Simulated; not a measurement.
# Bands by layer and vacuum level of the (311) face of fcc Sr (9-atom slab), part 3 of 3

Wanted: the bands by layer, the work function or ionisation potential, and valence spectra of the (311) face of fcc Sr (9-atom slab).

DFT, PBE, plane-wave PAW, default files, scalar-relativistic.

So far, work function, upper face (eV): step 3 (relaxing the atoms) 2.48; step 4 (layer-resolved bands, DOS and potential) 2.48.

**5. Before relaxation**

The unrelaxed cell shows how much of the result comes from relaxation.

The input, input.yaml:

```yaml
crystal:
  lattice:
    - [4.3025326315, 0.0, 0.0]
    - [-6.4537989472, 7.1349431934, 0.0]
    - [0.0, 0.0, 27.6768486268]
  atoms:
    - { symbol: Sr, position: [0.363636364, 0.575757576, 0.765146672] }
    - { symbol: Sr, position: [0.181818182, 0.121212121, 0.698860004] }
    - { symbol: Sr, position: [0.0, 0.666666667, 0.632573336] }
    - { symbol: Sr, position: [0.818181818, 0.212121212, 0.566286668] }
    - { symbol: Sr, position: [0.636363636, 0.757575758, 0.5] }
    - { symbol: Sr, position: [0.454545455, 0.303030303, 0.433713332] }
    - { symbol: Sr, position: [0.272727273, 0.848484848, 0.367426664] }
    - { symbol: Sr, position: [0.090909091, 0.393939394, 0.301139996] }
    - { symbol: Sr, position: [0.909090909, 0.939393939, 0.234853328] }
kpoints:
  mp_grid: { grid: [12, 12, 1] }
scf:
  occupations: { method: fermi_dirac, width: 0.05 }
  n_extra_bands: 28
hamiltonian:
  xc: pbe
  pseudopotentials: { kind: paw }
output:
  forces: true
  write_potential: true
  volumetric_format: []
  efg: { contact_densities: true }
  dos:
    projected: true
    de: 0.05
    e_range: [-30, 12]
    method: { smearing: { sigma: 0.15, scheme: gaussian } }
  eigenstates:
    kpoints:
      - [0.5, 0.0, 0.0]
      - [0.46428571, 0.0, 0.0]
      - [0.42857143, 0.0, 0.0]
      - [0.39285714, 0.0, 0.0]
      - [0.35714286, 0.0, 0.0]
      - [0.32142857, 0.0, 0.0]
      # [... 38 more points ...]
      - [0.4, -0.4, 0.0]
      - [0.45, -0.45, 0.0]
    e_range: [-8.0, 4.0]
    unfold:
      supercell_matrix: [[1, 0, 0], [0, 1, 0], [0, 0, 1]]
      layers:
        axis: 3
        edges: [0.090328, 0.334283, 0.40057, 0.59943, 0.665716, 0.909671]
```

On the command line:

```
> dft run input.yaml --threads 4 --pin off --max-ram 12288MiB --backend cpu --events-out ev --progress --plain --runs-dir out
```

Numbers of over 12 decimals in the logs are rounded to 6 here.

The program printed:

```text
[...]
Crystal: 9 atoms, lattice volume = 849.633 Å³
Basis set: ecut = 420 eV, 16629 PW (Γ), exchange–correlation on 60×144×384 points (8 copies of the dense FFT grid, shifted against one another)
Bands: 73, of which v1, the nominal top of the filled ones, is band 45 counted from 1 (44 counted from 0)
Symmetry: 4 space group operations
[...]
k-points: 43 of 144
[...]
SCF iter   1: F=—  HF=-31896.653331 eV  |F-HF|=—  |Δ(HF+E_count)|=         —  Δρ=3.12e-3  dr2=5.65e0  ethr=1.77e-3  ⟨swp⟩=12.3  Hψ=20822  notcnv=0  defer=166
[...]
SCF iter   9: F=-31896.494706 eV  HF=-31896.494706 eV  |F-HF|=7.22e-9  |Δ(HF+E_count)|=   1.06e-8  Δρ=7.14e-7  dr2=1.22e-8  ethr=1.11e-10  ⟨swp⟩=11.5  Hψ=20096  notcnv=0
SCF 1 converged in 9 iterations: F = -31896.494706 eV  dr2 = 1.22e-8
[...]
SCF converged after 9 iterations
Free energy (F): -31896.494706 eV
[...]
Internal energy: -31896.389329 eV  (E = F + TS)
E sigma→0 (E₀):  -31896.442017 eV
Entropy (-TS):   -0.105377 eV (-11.709 meV/atom)
Fermi energy:    2.021460 eV
[...]
--- Forces (eV/Å), atoms counted from 1 ---
  atom   1  Sr     0.00000000     0.04296431    -0.11895919
  atom   2  Sr    -0.00000000    -0.00576262    -0.03458699
  atom   3  Sr    -0.00000000    -0.03309763     0.08408451
  atom   4  Sr     0.00000000     0.00328400     0.00223322
  atom   5  Sr     0.00000000     0.00000000     0.00000000
  atom   6  Sr    -0.00000000    -0.00328400    -0.00223322
  atom   7  Sr     0.00000000     0.03309763    -0.08408451
  atom   8  Sr     0.00000000     0.00576262     0.03458699
  atom   9  Sr    -0.00000000    -0.04296431     0.11895919
  max |Σ_I F_I| component: 0.00e0 eV/Å
[...]
atom   1  Sr V_zz =    -2.891786   η = 0.8903   by run symmetry: allowed
            electrostatic potential = -5499.353563 V   contact ρ = 401093.526912 e/Å³
  atom   2  Sr V_zz =    +2.389526   η = 0.1195   by run symmetry: allowed
            electrostatic potential = -5499.850874 V   contact ρ = 401088.339621 e/Å³
  atom   3  Sr V_zz =    +0.709818   η = 0.1494   by run symmetry: allowed
            electrostatic potential = -5500.096587 V   contact ρ = 401087.266378 e/Å³
  atom   4  Sr V_zz =    +0.411164   η = 0.5223   by run symmetry: allowed
            electrostatic potential = -5500.075898 V   contact ρ = 401087.265312 e/Å³
  atom   5  Sr V_zz =    +0.488801   η = 0.0929   by run symmetry: allowed
            electrostatic potential = -5500.048675 V   contact ρ = 401087.531100 e/Å³
  atom   6  Sr V_zz =    +0.411164   η = 0.5223   by run symmetry: allowed
            electrostatic potential = -5500.075898 V   contact ρ = 401087.265312 e/Å³
  atom   7  Sr V_zz =    +0.709818   η = 0.1494   by run symmetry: allowed
            electrostatic potential = -5500.096587 V   contact ρ = 401087.266378 e/Å³
  atom   8  Sr V_zz =    +2.389526   η = 0.1195   by run symmetry: allowed
            electrostatic potential = -5499.850874 V   contact ρ = 401088.339621 e/Å³
  atom   9  Sr V_zz =    -2.891786   η = 0.8903   by run symmetry: allowed
            electrostatic potential = -5499.353563 V   contact ρ = 401093.526912 e/Å³
--- Band table (eV; the first three rows and the last of 43) ---
  k-point 0: bands = [... 41 lower, 1.0634, 1.3442, 1.6578, 1.7553, 1.9992, 2.0778, 2.1448, 2.2040, ... 24 higher]
  k-point 1: bands = [... 41 lower, 0.9659, 1.2456, 1.5390, 1.7649, 2.0198, 2.1085, 2.1720, 2.2874, ... 24 higher]
  k-point 2: bands = [... 41 lower, 0.8556, 1.0522, 1.3225, 1.6449, 2.1114, 2.1627, 2.2646, 2.3862, ... 24 higher]
  k-point 42: bands = [... 41 lower, 1.3713, 1.4553, 1.7319, 2.0131, 2.0774, 2.2088, 2.2535, 2.3434, ... 24 higher]
```

Elapsed: 2 min, on 4 threads of Arm Neoverse V1, shared host; peak memory 3.1 GiB; 7.9 min of CPU time.

Numbers from this step:

```yaml
free_energy: -31896.4947 eV
energy_at_zero_smearing: -31896.4420 eV
smearing_term_ts: 0.1054 eV
fermi_energy: 2.021 eV
dos_at_the_fermi_level: 12.85 states/eV/cell
work_function_upper_face: 2.487 eV
work_function_lower_face: 2.487 eV
```

A(k,E), total over k along the path and E. Zero: Fermi level.

Values in eV⁻¹, 12 rows by 16 columns, each cell a mean:
```
 7.5  6.9  7.8  9.4 10.2 10.2  9.4  8.0  8.1  7.7  8.5  9.7 10.2  9.4  8.2  7.6
 8.2  9.2  9.3  8.5  8.0  8.1  8.2  7.7  7.6  9.0  9.2  8.4  8.0  8.3  8.1  8.0
10.5  9.6  8.5  7.9  7.3  7.4  8.0 10.9 11.2  9.2  7.7  7.6  7.3  8.0 10.4 10.7
 6.7  5.4  3.9  3.9  4.8  3.3  3.6  6.6  5.8  4.3  3.1  3.3  4.8  5.0  5.3  6.7
 3.9  4.6  3.9  3.4  2.7  3.5  3.5  3.2  2.4  3.6  3.7  3.7  2.8  2.5  2.3  3.4
 0.6  1.3  2.5  1.9  1.7  2.3  3.0  1.0  2.1  2.5  3.6  2.3  1.7  1.7  2.1  1.0
 0.2  0.3  0.8  1.9  1.9  2.0  1.3  0.3  0.4  0.6  0.9  1.9  1.9  1.9  0.9  0.3
 0.1  0.1  0.2  0.4  0.8  0.6  0.2  0.1  0.2  0.2  0.2  0.4  0.8  0.5  0.2  0.1
 0.1  0.1  0.1  0.1  0.2  0.1  0.1  0.1  0.1  0.1  0.1  0.1  0.2  0.1  0.1  0.1
 0.1  0.1  0.1  0.1  0.1  0.1  0.1  0.1  0.1  0.1  0.1  0.1  0.1  0.1  0.1  0.1
 0.0  0.0  0.1  0.1  0.1  0.1  0.1  0.0  0.0  0.1  0.1  0.1  0.1  0.1  0.1  0.0
 0.0  0.0  0.0  0.0  0.0  0.0  0.0  0.0  0.0  0.0  0.0  0.0  0.0  0.0  0.0  0.0
```
Columns: k along the path (Å⁻¹) from 0 to 3.51 (not evenly spaced); rows upwards: E (eV) from -7.7 to 2.55.

Peaks of A(k,E) at the labelled points: for each region the eleven nearest the zero at most, each over 6 % of that point's highest, and the highest may be left out; weight and spread sum the levels within three half widths or 0.3 eV, so near peaks share levels. Peaks of the spectral function, the first 40 of 92 rows:

```tsv
point	weight on	E (eV)	A (1/eV)	weight near the peak	rms spread of levels (eV)
(½,0)	total	-1.1	6.357	6	0.252
(½,0)	total	0.38	11.42	13	0.293
(½,0)	total	1.96	8.88	9	0.281
(½,0)	total	2.36	7.607	11	0.377
(½,0)	top	-0.92	1.261	1.374	0.29
(½,0)	top	0.66	2.911	3.593	0.343
(½,0)	top	1.14	2.282	2.368	0.283
(½,0)	top	1.92	3.025	3.068	0.275
(½,0)	top	2.38	2.284	2.97	0.334
(½,0)	middle	-1.14	2.453	1.68	0.178
(½,0)	middle	-0.48	2.15	2.202	0.344
(½,0)	middle	0.34	3.714	4.173	0.314
(½,0)	middle	0.96	3.396	3.973	0.339
(½,0)	middle	2.02	1.679	1.757	0.306
(½,0)	middle	2.3	1.797	1.925	0.323
Γ	total	-3.46	2.215	2	0.178
Γ	total	-3.14	2.342	3	0.378
Γ	total	-2.58	2.182	2	0.281
Γ	total	-1.86	2.257	1	0
Γ	total	-0.98	3.918	3	0.19
Γ	total	0.1	8.005	9	0.326
Γ	total	0.46	7.082	9	0.333
Γ	total	1.1	8.446	9	0.288
Γ	total	1.5	8.232	10	0.367
Γ	total	2.38	12.74	13	0.257
Γ	top	-3.14	0.604	0.717	0.35
Γ	top	-2.58	0.643	0.604	0.281
Γ	top	-1.86	0.563	0.252	0
Γ	top	0.12	1.88	2.265	0.34
Γ	top	0.48	1.918	2.623	0.367
Γ	top	1.1	2.474	2.732	0.288
Γ	top	1.5	2.392	2.826	0.344
Γ	top	2.38	2.675	2.747	0.272
Γ	middle	-3.48	0.938	0.64	0.14
Γ	middle	-2.58	0.69	0.455	0.249
Γ	middle	-1.86	0.68	0.298	0
Γ	middle	-0.96	1.434	1.29	0.284
Γ	middle	0.08	2.706	2.612	0.27
Γ	middle	1.1	1.983	1.95	0.278
Γ	middle	1.52	1.99	2.28	0.349
```

Simulated valence spectra by photon energy, shown to 13 eV, since a deeper line would dwarf them at some energies; the 100 % can be that line's tail at the edge; this run's widths, added to any smearing of the DOS itself: Gaussian 0.1 eV, Lorentzian 0.05 eV plus 0.03 an eV of depth. Intensity against binding energy, zero at the Fermi level; values in % of the maximum within 13 eV:

```tsv
binding energy (eV)	21.2 eV	40.8 eV	1486.7 eV	5414.7 eV	9251.7 eV
-1.0	0.374	1.06	1.94	1.83	1.47
-0.5	1.09	1.86	2.93	2.65	2.21
0.0	65.9	65.4	62.9	31.9	24.9
0.5	49.3	58.4	87.2	91.3	87.7
1.0	21.8	33.9	73.8	99.3	99.1
1.5	7.94	18.9	51.2	75.7	76.3
2.0	3.18	11.6	36.7	56.9	57.5
2.5	1.50	7.84	28.3	44.8	45.3
3.0	0.638	4.11	17.5	28.2	28.5
3.5	0.201	1.77	6.66	9.89	9.64
4.0	0.0825	1.30	3.00	3.16	2.58
4.5	0.0570	1.30	2.83	2.74	2.10
5.0	0.0429	1.35	2.89	2.71	2.01
5.5	0.0337	1.43	3.02	2.78	2.04
6.0	0.0273	1.52	3.21	2.92	2.11
6.5	0.0226	1.63	3.44	3.11	2.23
7.0	0.0191	1.75	3.71	3.34	2.38
7.5	0.0163	1.90	4.02	3.61	2.57
8.0	0.0141	2.07	4.38	3.93	2.79
8.5	0.0123	2.26	4.80	4.30	3.04
9.0	0.0109	2.48	5.29	4.73	3.35
9.5	0.00964	2.74	5.86	5.24	3.70
10.0	0.00862	3.05	6.53	5.84	4.12
10.5	0.00776	3.41	7.33	6.55	4.62
11.0	0.00702	3.83	8.29	7.41	5.23
11.5	-	4.35	9.45	8.45	5.96
12.0	-	4.97	10.9	9.73	6.86
12.5	-	5.74	12.7	11.3	7.99
```

Maxima picked by a test of local sharpness, so broad peaks and shoulders can be missing; peaks within 0.45 eV of a curve's cut are left out. Valence peaks, by row:

```tsv
photon energy (eV)	binding energy (eV)	height (% of the maximum within 13 eV)	main shell	its share (%)
21.2	0.1	100	Sr 4d*	99.45
40.8	19.25	2005	Sr 4p	100
40.8	0.1	100	Sr 4d*	93.72
1487	18.7	3418	Sr 4p	99.98
1487	0.5	87.41	Sr 5s	56.12
1487	0.1	100	Sr 4d*	76.05
5415	18.65	3219	Sr 4p	99.96
5415	1.05	100	Sr 5s	95.01
5415	0.7	99.15	Sr 5s	92.07
9252	18.65	2292	Sr 4p	99.94
9252	1.05	100	Sr 5s	97.52
9252	0.7	97.31	Sr 5s	96.28
```

The planar mean, electrostatic potential oscillates, so the rows of the table below give means over windows of 1.87 Å about each position, cut where the curve ends. Its maxima inside the range that stand out by 2 % of the span (Å: eV): 7.5: -1.69, 9.2: -1.41, 11.1: -1.43, 13.0: -1.47, 14.7: -1.47, 16.6: -1.43, 18.5: -1.41, 20.2: -1.69. Its minima: 6.5: -6.86, 8.4: -6.72, 10.2: -6.62, 12.0: -6.70, 13.8: -6.72, 15.7: -6.70, 17.4: -6.62, 19.3: -6.72, 21.2: -6.86.

From the Fermi level. Planar mean, electrostatic potential against z; means over each step:

z (Å), planar mean, electrostatic potential (eV) and a bar from the least value:
```
     0.94       2.49 ##############################
     2.81       2.45 ##############################
     4.68       1.71 ##########################
     6.54      -3.82 #
     8.42      -3.93 
    10.29      -3.88 #
    12.16      -3.91 
    14.03      -3.91 
    15.90      -3.91 
    17.77      -3.89 #
    19.64      -4.00 
    21.50      -3.28 ###
    23.38       2.06 ############################
    25.25       2.47 ##############################
    27.11       2.49 ##############################
```

Spectra as before, but with a recipe of its own (widths, and in some runs the light), which changes peak heights and what is resolved: Gaussian 0.1 eV, Lorentzian 0.05 eV plus 0.03 times the binding energy, linear light, analyser at 54.7°, emission 75° from the normal, Fermi edge at 77 K; some photon energies differ too.

Levels are drawn here with a half width of 0.2 eV, so heights of A(k,E) don't compare between steps with other widths.

The two runs compared:

```tsv
quantity	this run	base run	difference
work function, upper face (eV)	2.4866	2.4779	0.00870
work function, lower face (eV)	2.4866	2.4779	0.00870
DOS at the Fermi level (states/eV/cell)	12.847	12.200	0.647
```

**6. Outcome**

| Item | Value |
| --- | --- |
| work function | 2.48 eV |
| states held at the top | 0.71 eV at (½,0) (45 % on each face); 0.72 eV at (½,0) (46 % on each face); 0.94 eV at (0,½) (42 % on each face); 1.87 eV at (½,0) (42 % on each face) |

The Fermi level of the (311) face of fcc Sr (9-atom slab) lies 2.48 eV below the vacuum. 6 levels of weight over 0.3 between −3.0 and 2.6 eV at the labelled points keep to the outer layers (over 36 % in the top region, under 6 % in the middle), as surface states do; of these the nearest to the zero is at 0.71 eV ((½,0)), an empty state that only inverse or two-photon photoemission would see. At 21.2 eV the valence spectrum has its highest listed peak within 10.8 eV at 0.1 eV (Sr 4d*). At 1486.7 eV the valence spectrum has its highest listed peaks within 13 eV at 0.1 eV (Sr 4d*) and 0.6 eV (Sr 5s), and the deeper Sr 4p line at 18.6 eV is higher still (without the spin–orbit splitting that a measurement shows). The shell named is the one with most of the intensity, cross sections included, not always the one with most states there. With the starting positions, the work function stays within 0.02 eV. Small or evenly spaced maxima in the DOS and spectra can be ripples of the k-mesh or the slab's few quantum-well levels.

[Logs are printed without paths, hosts, clocks, repeated set-up lines and the standing remarks that a program may print on its own settings, such as how far it seeks lower states.]

[Hosts, paths, dates, database ids (printed as entryN), source tags and the programs' standing remarks are cut or masked in the printed files.]

[Maps of the electrostatic potential energy from the program leave out the sawtooth potential of an applied field or a dipole correction, so their vacuum need not be flat; work functions include it.]
